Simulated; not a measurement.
**MgO (Fm-3m): H_O, q = +1**

One charge state (+1) of a hydrogen on a lattice site in MgO (Fm-3m), run in a cell of 54 host atoms with 1 O taken out and 1 H put in.

Program: an electronic-structure code. Level of theory: plane-wave PAW DFT, PBEsol; relaxation and single points of a defect supercell at fixed charge in a uniform background. Results are calculated unless marked as measured.

**1. The structure**

The cell holds 54 atoms: 27 Mg, 26 O and 1 H. Its edges and angles: a = 8.941 Å, b = 8.941 Å, c = 8.941 Å, α = 60.0°, β = 60.0°, γ = 60.0°. It derives from MgO (space group Fm-3m). Nearest the centre at fractional (0.500, 0.500, 0.500): H28 at 0.00 Å, Mg29 at 2.11 Å, Mg35 at 2.11 Å, Mg51 at 2.11 Å, Mg47 at 2.11 Å, Mg45 at 2.11 Å, Mg33 at 2.11 Å, O12 at 2.98 Å. The cell carries charge +1.

Coordinates:

```xyz
54
Lattice="0.0000 6.3223 6.3223 6.3223 0.0000 6.3223 6.3223 6.3223 0.0000" Properties=species:S:1:pos:R:3 pbc="T T T"
Mg    0.0000    0.0000    0.0000
O     2.1074    2.1074    2.1074
Mg    2.1074    2.1074    0.0000
O     4.2149    4.2149    2.1074
Mg    4.2149    4.2149    0.0000
O     6.3223    6.3223    2.1074
Mg    2.1074    0.0000    2.1074
O     4.2149    2.1074    4.2149
Mg    4.2149    2.1074    2.1074
O     6.3223    4.2149    4.2149
Mg    6.3223    4.2149    2.1074
O     8.4297    6.3223    4.2149
Mg    4.2149    0.0000    4.2149
O     6.3223    2.1074    6.3223
Mg    6.3223    2.1074    4.2149
O     8.4297    4.2149    6.3223
Mg    8.4297    4.2149    4.2149
O    10.5372    6.3223    6.3223
Mg    0.0000    2.1074    2.1074
O     2.1074    4.2149    4.2149
Mg    2.1074    4.2149    2.1074
O     4.2149    6.3223    4.2149
Mg    4.2149    6.3223    2.1074
O     6.3223    8.4297    4.2149
Mg    2.1074    2.1074    4.2149
O     4.2149    4.2149    6.3223
Mg    4.2149    4.2149    4.2149
H     6.3223    6.3223    6.3223
Mg    6.3223    6.3223    4.2149
O     8.4297    8.4297    6.3223
Mg    4.2149    2.1074    6.3223
O     6.3223    4.2149    8.4297
Mg    6.3223    4.2149    6.3223
O     8.4297    6.3223    8.4297
Mg    8.4297    6.3223    6.3223
O    10.5372    8.4297    8.4297
Mg    0.0000    4.2149    4.2149
O     2.1074    6.3223    6.3223
Mg    2.1074    6.3223    4.2149
O     4.2149    8.4297    6.3223
Mg    4.2149    8.4297    4.2149
O     6.3223   10.5372    6.3223
Mg    2.1074    4.2149    6.3223
O     4.2149    6.3223    8.4297
Mg    4.2149    6.3223    6.3223
O     6.3223    8.4297    8.4297
Mg    6.3223    8.4297    6.3223
O     8.4297   10.5372    8.4297
Mg    4.2149    4.2149    8.4297
O     6.3223    6.3223   10.5372
Mg    6.3223    6.3223    8.4297
O     8.4297    8.4297   10.5372
Mg    8.4297    8.4297    8.4297
O    10.5372   10.5372   10.5372
```

Screening for the image-charge correction: ε∞ = 3.24, ε0 = 10.37, from a response run on this crystal (DFPT, PBEsol) at that run's own cell.

The cell's shortest repeat is 8.9 Å.

**2. Relaxing the atoms, PBEsol**

Random displacements of about 0.05 Å break the site symmetry at the start, so that the relaxation can reach a distorted minimum if there is one. Forces are taken at the zone centre alone. The cell holds 1 electron fewer than the neutral one, with a uniform background that keeps it neutral on the whole.

Contents of qp1.relax_smeared/input.yaml:

```yaml
crystal:
  lattice:
    - [0.0, 2.10743285, 2.10743285]
    - [2.10743285, 0.0, 2.10743285]
    - [2.10743285, 2.10743285, 0.0]
  atoms:
    - { symbol: Mg, position: [0.0, 0.0, 0.0] }
    - { symbol: O, position: [0.5, 0.5, 0.5] }
  supercell: [3, 3, 3]
  defects: [{ substitution: { at: 27, symbol: H } }]
total_charge: 1
basis:
  ecutwfc: 420
  xc_grid: 2
hamiltonian:
  xc: pbesol
  pseudopotentials: { kind: paw, paw: { folder: soft_1 }, xc_functional: pbe }
kpoints:
  mp_grid: { grid: [1, 1, 1] }
scf:
  occupations: { method: fermi_dirac, width: 0.01 }
  max_iter: 100
output:
  forces: true
  charged_corrections: { epsilon: 3.24, static_epsilon: 10.37 }
relax:
  f_tol: 0.01
  max_steps: 80
  random_displacement: { amplitude: 0.05, seed: 9509 }
checkpoint:
  write: "../qp1.relax_smeared.run"
  compress: false
  write_wavefunctions: true
  write_every: 100000
```

Run with:

```bash
$ dft run input.yaml --threads 4 --pin off --max-ram 7536MiB --backend cpu --events-out ev --progress --plain --runs-dir out
```

Numbers of over 12 decimals in the logs are rounded to 6 here.

The log of the run:

```text
[... repeated set-up lines and file paths are left out, and long positions are rounded to six places ...]
Engine: dft, aarch64-unknown-linux-gnu
Pseudopotentials: kind: paw
Pseudopotential: Mg, paw, valence charge 10, recommended cutoff 420 eV (normal), soft_1/Mg.paw
Pseudopotential: O, paw, valence charge 6, recommended cutoff 420 eV (normal), soft_1/O.paw
Pseudopotential: H, paw, valence charge 1, recommended cutoff 420 eV (normal), soft_1/H.paw
Functional definition: PBEsol
  exchange = pbesol_x
  correlation = pbesol_c
Crystal: 54 atoms, lattice volume = 505.423 Å³
Basis set: ecut = 420 eV, 9841 PW (Γ), exchange–correlation on 120×120×120 points (8 copies of the dense FFT grid, shifted against one another)
Bands: 267, of which v1, the nominal top of the filled ones, is band 213 counted from 1 (212 counted from 0)
Symmetry: 1 space group operations
k-points: 1
Non-local potential: Mg, projectors of the file, l = 0: 3, l = 1: 2, l = 2: 1
Non-local potential: O, projectors of the file, l = 0: 2, l = 1: 2, l = 2: 1
Non-local potential: H, projectors of the file, l = 0: 2, l = 1: 1
PAW form: soft (Blöchl's): semilocal exchange-correlation on the pseudo side does not see the compensation charge
PAW frozen core: Mg, regenerated for the run's functional, and the local potential with it (the file was generated under x = pbe(κ = 0.804, μ = 0.219515), c = pbe(β = 0.066725))
PAW frozen core: O, regenerated for the run's functional, and the local potential with it (the file was generated under x = pbe(κ = 0.804, μ = 0.219515), c = pbe(β = 0.066725))
PAW one-centre angular grid: Mg, 110 points (default); XC on 64 Gauss nodes
PAW one-centre angular grid: O, 110 points (default); XC on 64 Gauss nodes
PAW one-centre angular grid: H, 110 points (default); XC on 64 Gauss nodes
Initial density: superposition of atomic densities (chi_scale 0.1, normalization cell, long waves kept (reshape's long-wave potential 0.32 eV rms))
Initial wavefunctions: pseudopotential atomic-orbital guess
Functional: x = pbesol(κ = 0.804, μ = 0.123457), c = pbesol(β = 0.046)
SCF iter   1: F=—  HF=-66309.160611 eV  |F-HF|=—  |Δ(HF+E_count)|=         —  Δρ=7.64e-2  dr2=1.58e1  ethr=3.10e-3  ⟨swp⟩=5.0  Hψ=1038  notcnv=0  defer=31
preconditioner: auto → Resta (q_TF=auto, 2.652 Å⁻¹)  ε∞=3.5  [insulator: Δε(μ)=4.356 eV  Ē_g=15.206 eV  σ=0.010 eV  W_gap=1.00  n_scr=168 (ndim 8)  ℏωp=23.9 eV  f_vac=0.000  D(μ)=0.00/eV (n_scr^D=0)  ε∞_Penn≈3.5]
SCF iter   2: F=—  HF=-66307.404965 eV  |F-HF|=—  |Δ(HF+E_count)|=    1.76e0  Δρ=3.82e-2  dr2=4.70e0  ethr=3.10e-3  ⟨swp⟩=2.0  Hψ=436  notcnv=0  defer=50
SCF iter   3: F=—  HF=-66307.914216 eV  |F-HF|=—  |Δ(HF+E_count)|=   5.09e-1  Δρ=6.82e-3  dr2=1.81e-1  ethr=1.10e-3  ⟨swp⟩=2.0  Hψ=407  notcnv=0  defer=50
SCF iter   4: F=—  HF=-66307.958303 eV  |F-HF|=—  |Δ(HF+E_count)|=   4.41e-2  Δρ=1.08e-3  dr2=4.42e-3  ethr=4.26e-5  ⟨swp⟩=2.0  Hψ=391  notcnv=0  defer=50
SCF iter   5: F=—  HF=-66307.960603 eV  |F-HF|=—  |Δ(HF+E_count)|=   2.30e-3  Δρ=3.72e-4  dr2=3.78e-4  ethr=1.04e-6  ⟨swp⟩=2.0  Hψ=401  notcnv=0  defer=50
SCF iter   6: F=—  HF=-66307.959678 eV  |F-HF|=—  |Δ(HF+E_count)|=   9.25e-4  Δρ=5.34e-5  dr2=1.07e-5  ethr=8.88e-8  ⟨swp⟩=2.0  Hψ=411  notcnv=0  defer=50
SCF iter   7: F=-66307.959682 eV  HF=-66307.959683 eV  |F-HF|=1.12e-6  |Δ(HF+E_count)|=   4.86e-6  Δρ=1.98e-5  dr2=1.62e-6  ethr=5.87e-10  ⟨swp⟩=4.0  Hψ=869  notcnv=0
SCF 1 converged in 7 iterations: F = -66307.959682 eV  dr2 = 1.62e-6
  greatest PAW one-centre occupation: 1.000 electrons in one spin orbital (limit 2), on the Mg atom at site 10 (counted from 0), in its partial waves of l = 0
relax step   1: F+E_penalty+E_count = -66307.95968170 eV  Δ(F+E_penalty+E_count) = +0.000e0 eV  max|allowed force component| = 2.141e0 eV/Å  Δτ_max = 0.0000 Å  (7 SCF iters, dr2 threshold 2.50e-6 eV, accepted)
[... the SCF cycles and remarks between the steps are left out from here to the last step ...]
relax step   2: F+E_penalty+E_count = -66309.09440061 eV  Δ(F+E_penalty+E_count) = -1.135e0 eV  max|allowed force component| = 6.465e-1 eV/Å  Δτ_max = 0.1207 Å  (6 SCF iters, dr2 threshold 1.00e-4 eV, accepted)
relax step   3: F+E_penalty+E_count = -66309.40119422 eV  Δ(F+E_penalty+E_count) = -3.068e-1 eV  max|allowed force component| = 1.215e-1 eV/Å  Δτ_max = 0.0590 Å  (5 SCF iters, dr2 threshold 2.61e-5 eV, accepted)
relax step   4: F+E_penalty+E_count = -66309.40866084 eV  Δ(F+E_penalty+E_count) = -7.467e-3 eV  max|allowed force component| = 4.533e-3 eV/Å  Δτ_max = 0.0136 Å  (5 SCF iters, dr2 threshold 9.23e-7 eV, accepted)
iter 1 solved again at ethr=5.86e-11 eV; its pass at ethr=3.10e-3 eV (dr2=2.50e-7 eV) is discarded
SCF iter   1: F=—  HF=-66309.409113 eV  |F-HF|=—  |Δ(HF+E_count)|=         —  Δρ=8.52e-6  dr2=2.56e-7  ethr=5.86e-11  ⟨swp⟩=1.0  Hψ=745  notcnv=0  defer=50
SCF iter   2: F=—  HF=-66309.408661 eV  |F-HF|=—  |Δ(HF+E_count)|=   4.52e-4  Δρ=3.73e-6  dr2=5.62e-8  ethr=2.35e-11  ⟨swp⟩=2.0  Hψ=914  notcnv=0
SCF iter   3: F=-66309.408661 eV  HF=-66309.408661 eV  |F-HF|=5.82e-11  |Δ(HF+E_count)|=   8.06e-9  Δρ=1.84e-6  dr2=1.58e-8  ethr=1.32e-11  ⟨swp⟩=2.0  Hψ=736  notcnv=0
SCF 5 converged in 3 iterations: F = -66309.408661 eV  dr2 = 1.58e-8
relax step   5: F+E_penalty+E_count = -66309.40866094 eV  Δ(F+E_penalty+E_count) = -9.700e-8 eV  max|allowed force component| = 4.532e-3 eV/Å  Δτ_max = 0.0000 Å  (3 SCF iters, accepted)
NSCF: frozen V_eff on 1 k-points
the band table was solved once a step of the walk had ended and its energy, with any forces and stress, was formed, with the checks that follow a solve (937 applications of the Hamiltonian). They found nothing against the state; [...]
SCF converged after 3 iterations
Free energy (F): -66309.408661 eV
Harris-Foulkes:  -66309.408661 eV  (|F-HF|=5.82e-11)
Internal energy: -66309.408661 eV  (E = F + TS)
E sigma→0 (E₀):  -66309.408661 eV
Fermi energy:    10.276230 eV
--- Per-component energies (eV) ---
  E_band       = -7970.188931
  E_kinetic    = 6389.618911
  E_local      = -46054.653253  (includes V_loc(G=0)·N_el)
  E_nonlocal   = 6633.859736
  E_hartree    = 15333.396819
  E_xc         = -2610.350763
  E_vxc        = -3362.582748  (∫ρ·V_xc dr)
  E_paw        = -11896.135024  (= ΣΔE_a)
  E_vpaw       = -2243.243445  (= ΣTr[D̂ρ^β])
  E_aug_tail   = 0.018105  (compensation charges beyond the density's cutoff)
  E_ewald      = -34107.669960
  E_core_change = 2.506769  (= ΣΔE_core)
  E_smearing   = -0.000000  (= −TS)
  E_closure    = -0.000000  (closes the sum)
  E_deformation_potential = 18.108072  (in the stress; not in F)
  Σ components = -66309.408661   (vs F -66309.408661, Δ=0.00e0)
--- Forces (eV/Å), atoms counted from 1 ---
  atom   1  Mg     0.00189741     0.00067972    -0.00157937
  atom   2  O     -0.00099291    -0.00175003    -0.00083833
  [... 9 atoms left out ...]
  atom  12  O     -0.00118537     0.00052790    -0.00002981
  [... 15 atoms left out ...]
  atom  28  H      0.00046215    -0.00013440    -0.00001869
  atom  29  Mg    -0.00159760     0.00081485    -0.00158447
  atom  30  O      0.00114745    -0.00010800     0.00078170
  [... 1 atom left out ...]
  atom  32  O      0.00013165     0.00024713     0.00006840
  atom  33  Mg    -0.00088071    -0.00114311     0.00071472
  [... 1 atom left out ...]
  atom  35  Mg    -0.00048550     0.00155203     0.00094255
  [... 9 atoms left out ...]
  atom  45  Mg    -0.00123087    -0.00055686    -0.00016579
  [... 1 atom left out ...]
  atom  47  Mg    -0.00005628    -0.00026782    -0.00017135
  [... 3 atoms left out ...]
  atom  51  Mg     0.00043910     0.00125358     0.00210410
  [... 3 atoms left out ...]
  max |Σ_I F_I| component: 2.34e-5 eV/Å
--- Charged-cell corrections in eV (Makov–Payne, q = +1.000 e, ε = 10.370) ---
  F (periodic)     = -66309.408661  (uncorrected; the corrections below are reported, never added to it)
  E_corr1          = +0.251747  (monopole, q²α_M/2εL)
  F Makov-Payne    = -66309.156914  (F + E_corr1; no measured alignment; for a localised charge, not one spread in a band: unchecked)
  no potential alignment in this run, which stands beside a crystal: run the host's input off dft write-host-input, and read the two finished runs by dft place-levels (neither reads a slab, a wire or a sheet, whose cell leaves a vacuum)
--- Band table (eV) ---
  k-point 0: bands = ["-64.2247", "-64.2231", "-64.2231", "-64.2230", [... 259 left out ...] "20.0594", "20.0595", "20.1546", "20.1550"]
--- Relaxed structure (5 steps of the walk, 5 accepted, 0 SCFs on fresh bases) ---
  F+E_penalty+E_count = -66309.40866094 eV   max|allowed force component| = 4.532e-3 eV/Å
  atoms:
    - { symbol: Mg, position: [-0.001085, 0.000573, 0.000669] }
    - { symbol: O, position: [0.165379, 0.167057, 0.167213] }
    [... 9 atoms left out ...]
    - { symbol: O, position: [0.168527, 0.500582, 0.831053] }
    [... 15 atoms left out ...]
    - { symbol: H, position: [0.498885, 0.500567, 0.500699] }
    - { symbol: Mg, position: [0.324697, 0.326415, 0.674895] }
    - { symbol: O, position: [0.498888, 0.500556, 0.831023] }
    [... 1 atom left out ...]
    - { symbol: O, position: [0.498882, 0.830899, 0.170383] }
    - { symbol: Mg, position: [0.324695, 0.674743, 0.326547] }
    [... 1 atom left out ...]
    - { symbol: Mg, position: [0.324684, 0.674770, 0.674883] }
    [... 9 atoms left out ...]
    - { symbol: Mg, position: [0.673068, 0.326392, 0.326526] }
    [... 1 atom left out ...]
    - { symbol: Mg, position: [0.673078, 0.326369, 0.674905] }
    [... 3 atoms left out ...]
    - { symbol: Mg, position: [0.673046, 0.674742, 0.326534] }
    [... 3 atoms left out ...]
```

The job ended after 11 s (4 threads of Arm Neoverse V2, shared host; peak memory 0.74 GiB; 40 s of CPU time).

The steps of the relaxation:

```csv
step,energy less that of the first step (eV),largest force component (eV/Å)
1,0.0000,2.1407
2,-1.1347,0.6465
3,-1.4415,0.1215
4,-1.4490,0.0045
5,-1.4490,0.0045
```

The atoms that moved most (Å, from the sites as typed, ahead of the random displacement, the mean shift of all atoms taken out):

```csv
atom,dx,dy,dz,length
Mg47,0.000,0.095,0.000,0.095
Mg35,0.095,0.000,0.000,0.095
Mg45,-0.095,0.000,0.000,0.095
Mg33,0.000,-0.095,0.000,0.095
Mg29,0.000,0.000,-0.095,0.095
Mg51,0.000,0.000,0.095,0.095
O30,-0.019,-0.019,0.000,0.027
O40,0.019,-0.019,0.000,0.027
```

The largest force component ends at 0.0045 eV/Å, within the tolerance of 0.01 eV/Å. The energy fell by 1.45 eV, counted from the randomly displaced start.

Neighbours of H28 at the end:

```csv
atom,distance (Å)
Mg51,2.202
Mg29,2.202
Mg33,2.202
Mg45,2.202
Mg35,2.203
Mg47,2.203
O30,2.953
O32,2.953
O40,2.953
O22,2.953
O10,2.954
O44,2.954
O26,2.954
O46,2.954
O16,2.954
O12,2.954
```

[end of part 1 of 2]

[Logs are printed without paths, hosts, clocks, repeated set-up lines and the standing remarks that a program may print on its own settings, such as how far it seeks lower states.]

[Hosts, paths, dates, database ids (printed as entryN), source tags and the programs' standing remarks are cut or masked in the printed files.]

[A defect's name tells the site on which it was built; relaxed atoms can leave that site.]

[For some hosts the program warned that the k-mesh of the response run may be too coarse for force constants and the static dielectric constant; such warnings are not shown here.]
